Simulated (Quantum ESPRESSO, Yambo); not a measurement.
# InP (F-43m): Bethe-Salpeter spectra with Yambo, part 3 of 3

Wanted: excitons and ε₂ of InP (F-43m), with cost.

Quantum ESPRESSO 7.5 and Yambo 5.3.0; PBE and many-body steps on it, plane waves. Known limits of the many-body steps: not at the basis limit; mesh may overstate the screening; coarse k mesh; bindings not settled in the k mesh.

So far. Step 8 (Finite momentum (q 3)): The lowest state lies at 2.065 eV.

## 11. Empty states on the mesh, 6×6×6 mesh, 84 bands

This step: Quantum ESPRESSO 7.5; DFT, PBE with spin-orbit coupling, plane waves, norm-conserving pseudopotentials.

Input file pw.in:

```
&control
  calculation = 'nscf'
  prefix = 'x'
  outdir = 'o'
  pseudo_dir = 'pseudo'
/
&system
  ibrav = 0
  nat = 2
  ntyp = 2
  ecutwfc = 80.0
  nbnd = 84
  force_symmorphic = .true.
  noncolin = .true.
  lspinorb = .true.
/
&electrons
  conv_thr = 1e-9
  electron_maxstep = 80
  diago_full_acc = .true.
  diago_thr_init = 5e-6
/
ATOMIC_SPECIES
  In 114.82 In.upf
  P 30.974 P.upf
CELL_PARAMETERS angstrom
  -0.0000000000 2.9343500000 2.9343500000
  2.9343500000 -0.0000000000 2.9343500000
  2.9343500000 2.9343500000 -0.0000000000
ATOMIC_POSITIONS crystal
  In 0.0000000000 0.0000000000 0.0000000000
  P 0.2500000000 0.2500000000 0.2500000000
K_POINTS automatic
  6 6 6 0 0 0
```

Started as:

```console
> OMP_NUM_THREADS=1 mpirun -n 4 pw.x -nk 4 -in pw.in > pw.out
```

The log of the run:

```text
[banner, memory and clock lines left out]
Program PWSCF v.7.5 starts

     Atomic positions and unit cell read from directory:
     o/x.save/

     Message from routine setup:
     using ibrav=0 with symmetry is DISCOURAGED, use correct ibrav instead

     G-vector sticks info

     bravais-lattice index     =            0
     lattice parameter (alat)  =       7.8420  a.u.
     unit-cell volume          =     341.0062 (a.u.)^3
     number of atoms/cell      =            2
     number of atomic types    =            2
     number of electrons       =        26.00
[...]
42.2604  42.2604  42.7651  42.7651

          k = 0.2357 0.2357-0.2357 (  4128 PWs)   bands (ev):

  -106.6719-106.6719 -69.7791 -69.7791 -63.1344 -63.1344 -63.1343 -63.1343
[...]
33.6226  33.6226  34.3742  34.3742  34.5243  34.5297  37.0418  37.0418
    39.3874  39.3874  40.1412  40.1412  40.2497  40.2512  40.9122  40.9213
    40.9499  40.9499  40.9635  40.9635

          k =-0.3536-0.3536 0.3536 (  4140 PWs)   bands (ev):

     [... further k-points ...]

     highest occupied, lowest unoccupied level (ev):     8.2946    8.9539

     XML data file, pseudopotentials, collected wavefunctions
```

Elapsed: 27 s, on 4 MPI ranks of Intel Xeon Platinum 8259CL at 2.50GHz (Skylake/Cascade Lake), shared host; peak memory 0.5 GiB; 1.8 min of CPU time.

Numbers from this step:

```
gap                                                           : 0.6593 eV
k of the valence top                                          : 0, 0, 0
k of the conduction bottom                                    : 0, 0, 0
least direct gap                                              : 0.6593 eV
k points computed                                             : 16
lowest point of the top converged band, above the valence top : 32.09 eV
```

On this mesh the gap is 0.659 eV.

## 12. Conversion and set-up

This step: Yambo 5.3.0; conversion and set-up on PBE with spin-orbit coupling, plane waves, norm-conserving pseudopotentials.

Started as:

```console
> (cd o/x.save; p2y > p2y.log; mv SAVE ../..); yambo > setup.log
```

The log of the run:

```text
 Yambo, version 5.3.0

 [02] CORE Variables Setup
 =========================

  [02.01] Unit cells
  ==================

  Cell kind             :  FCC
  Atoms in the cell     :  In  P
  number of In atoms    :  1
  number of P  atoms    :  1

  List of atomic masses
  Mass of In    :  114.8200
  Mass of P     :  30.97400

  List of atomic coordinates    : [cc]
  In1       :  0.000000  0.000000  0.000000  order 1
  P1       :  2.772559  2.772559  2.772559  order 2

  Alat factors          :  5.545118  5.545118  5.545118 [a.u.]
  Direct lattice volume :  341.0062 [a.u.]
[...]
Q [ 1]         [rlu]:  0.000000  0.000000  0.000000
 Q [ 2]         [rlu]:  0.58858E-17  0.58858E-17  0.16667
 Q [ 3]         [rlu]:  0.11772E-16  0.11772E-16  0.33333
[...]
Q [ 8]         [rlu]: -0.18451E-16  0.16667     -0.33333
 Q [ 9]         [rlu]: -0.11772E-16  0.16667     -0.16667
 Q [10]         [rlu]:  0.27102E-17  0.33333      0.33333
     [... 4 further rows ...]
 Q [15]         [rlu]:  0.166667  0.333333 -0.333333
 Q [16]         [rlu]:  0.166667 -0.500000 -0.333333

  [03.01] X indexes
  =================

   [03.01.01] Sigma indexes
   ========================

 [06] Game Over & Game summary
```

## 13. k mesh (6×6×6)

This step: Bethe-Salpeter equation on PBE with a scissors shift with spin-orbit coupling, plane waves, norm-conserving pseudopotentials.

Input file bse10.in:

```
optics
bss
bse
em1s
dipoles
rim_cut
RandQpts= 1000000
RandGvec= 1 RL
Chimod= "HARTREE"
BSKmod= "SEX"
BSEmod= "resonant"
BSSmod= "d"
BSENGexx= 30 Ry
BSENGBlk= 4 Ry
% BSEQptR
 1 | 1 |
%
% BSEBands
 21 | 30 |
%
% BEnRange
 0 | 4 | eV
%
% BDmRange
 0.1 | 0.1 | eV
%
BEnSteps= 81
% BLongDir
 1 | 0 | 0 |
%
% BndsRnXs
 1 | 84 |
%
NGsBlkXs= 4 Ry
% LongDrXs
 1 | 1 | 1 |
%
% KfnQP_E
 0.685 | 1.0 | 1.0 |
%
WRbsWF
```

Started as:

```console
> OMP_NUM_THREADS=2 mpirun -n 2 yambo -F bse10.in -J bse10 -C bse10 > bse10.log
```

The log of the run:

```text
 Yambo, version 5.3.0

 [02] CORE Variables Setup
 =========================

  [... cell, symmetries and grids as in the set-up ...]

  [02.05] Energies & Occupations
  ==============================

  [X] === General ===
  [X] Electronic Temperature                        :  0.000000  0.000000 [eV K]
  [X] Bosonic    Temperature                        :  0.000000  0.000000 [eV K]
  [X] Finite Temperature mode                       : no
  [X] El. density                                   :  0.51453E+24 [cm-3]
[...]
[08.01.04] Independent Particles properties @q1
   ===============================================

   ==========================================================

   [BSE] Exchange components :   965
   [BSE] Correlation components :   65  283

    [08.01.05.01] Screened interaction header I/O
    =============================================

    [08.01.05.02] Main kernel loop
    ==============================

    [08.01.05.03] Wave-Function Phases
    ==================================

    [BSE] WF phases found       :  53.86719 [o/o]

   [08.01.06] BSE solver(s) @q1
   ============================

   [08.01.07] Diago Solver @q1
   ===========================

 [11] Game Over & Game summary
```

This step gave:

```yaml
transitions_in_the_window: 5184
direct_gap_of_the_transition_levels: 1.344 eV
lowest_state: 1.260 eV
first_strong_exciton_over_a_fiftieth_of_the_strongest_listed: 1.266 eV
binding_of_the_lowest_state_below_the_direct_gap: 0.08412 eV
coulomb_term_of_one_mesh_cell: 0.09283 eV
```

The binding is 0.91 times the screened Coulomb term of one mesh cell (0.09 eV), so it is not shown settled.

The lowest state lies at 1.260 eV, 0.084 eV under the direct gap.

The window of bands is narrower than in the first exciton run, so this row is not like for like with it.

## 14. The runs together

```
                                   run   mesh  transitions  broadening (eV)  direct gap (eV)  lowest state (eV)  binding (eV)  mesh cell's term (eV)  tallest peak (eV)  height
                              excitons  4×4×4         3072              0.1            1.344              1.274         0.070                  0.064               1.30     103
                   beyond Tamm-Dancoff  4×4×4         1024              0.1            1.344              1.276         0.068                  0.064               1.30    87.1
                 finite momentum (q 2)  4×4×4         1536              0.1                -              1.809             -                      -               3.85    3.11
                 finite momentum (q 3)  4×4×4         1536              0.1                -              2.065             -                      -               3.85   0.334
RPA with local fields (no direct term)  4×4×4         3072              0.1            1.344                  -             -                      -               1.40    88.9
                        k mesh (6×6×6)  6×6×6         5184              0.1            1.344              1.260         0.084                  0.093               1.30    30.6
```

## 15. Outcome

- excitons: lowest state 1.274 eV (not settled in the k mesh)
- beyond Tamm-Dancoff: lowest state 1.276 eV (not settled in the k mesh)
- finite momentum (q 2): lowest state 1.809 eV (not settled in the k mesh)
- finite momentum (q 3): lowest state 2.065 eV (not settled in the k mesh)
- RPA with local fields (no direct term): tallest peak 1.4 eV
- k mesh (6×6×6): lowest state 1.260 eV (not settled in the k mesh)

On the 4×4×4 mesh the lowest exciton lies at 1.274 eV, 0.070 eV below the direct gap; one cell of the mesh carries a screened Coulomb term of 0.06 eV, so this binding is not shown settled. That state is dark or weak; the first strong one lies at 1.291 eV. Bindings below are those of the lowest state. Beyond Tamm-Dancoff, against «excitons (4×4×4)»: the lowest state stays within 0.01 eV (keys changed: BSEBands, BSEmod, BEnSteps, BEnRange and the band window). Finite momentum (q 2), against «excitons (4×4×4)»: the lowest state moves by +0.535 eV (keys changed: BSEBands, BSEQptR, BEnSteps, BEnRange and the band window). Finite momentum (q 3), against «excitons (4×4×4)»: the lowest state moves by +0.791 eV (keys changed: BSEBands, BSEQptR, BEnSteps, BEnRange and the band window). RPA with local fields (no direct term), against «excitons (4×4×4)»: the tallest peak goes from 1.30 eV to 1.40 eV (keys changed: BSKmod, BSSmod and BSHayTrs). k mesh (6×6×6), against «excitons (4×4×4)»: the lowest state moves by −0.014 eV (keys changed: BndsRnXs, NGsBlkXs, BSEBands, BSENGBlk, BEnSteps, BEnRange, the mesh and the band window). A rigid shift treats all transitions alike. In the G0W0 table the openings from the upper filled bands to the empty bands at the same k run from +0.69 to +0.80 eV (median +0.74), where the shift is +0.69 eV, so peaks stand off by such differences. Lines within a few meV of each other can be one level split by numerical noise, or distinct levels. Screening is static and electronic alone, and only transitions inside the band window count. The 4×4×4 mesh is coarse for this cell, which bears on the long-range parts of exchange and screening. The RPA ε∞ on this mesh reaches over 25; with a narrow direct gap a coarse mesh can overstate it, and the correction is then too small.

[Paths, hosts, dates, memory and timing lines, banners, echoed tables and standing remarks are left out of the program output.]

[Logs are printed without paths, hosts, clocks, repeated set-up lines and the standing remarks that a program may print on its own settings, such as how far it seeks lower states.]

[Runs of the session that timed out or met a known fault of the program may be left out.]

[Hosts, paths, dates, database ids (printed as entryN), source tags and the programs' standing remarks are cut or masked in the printed files.]
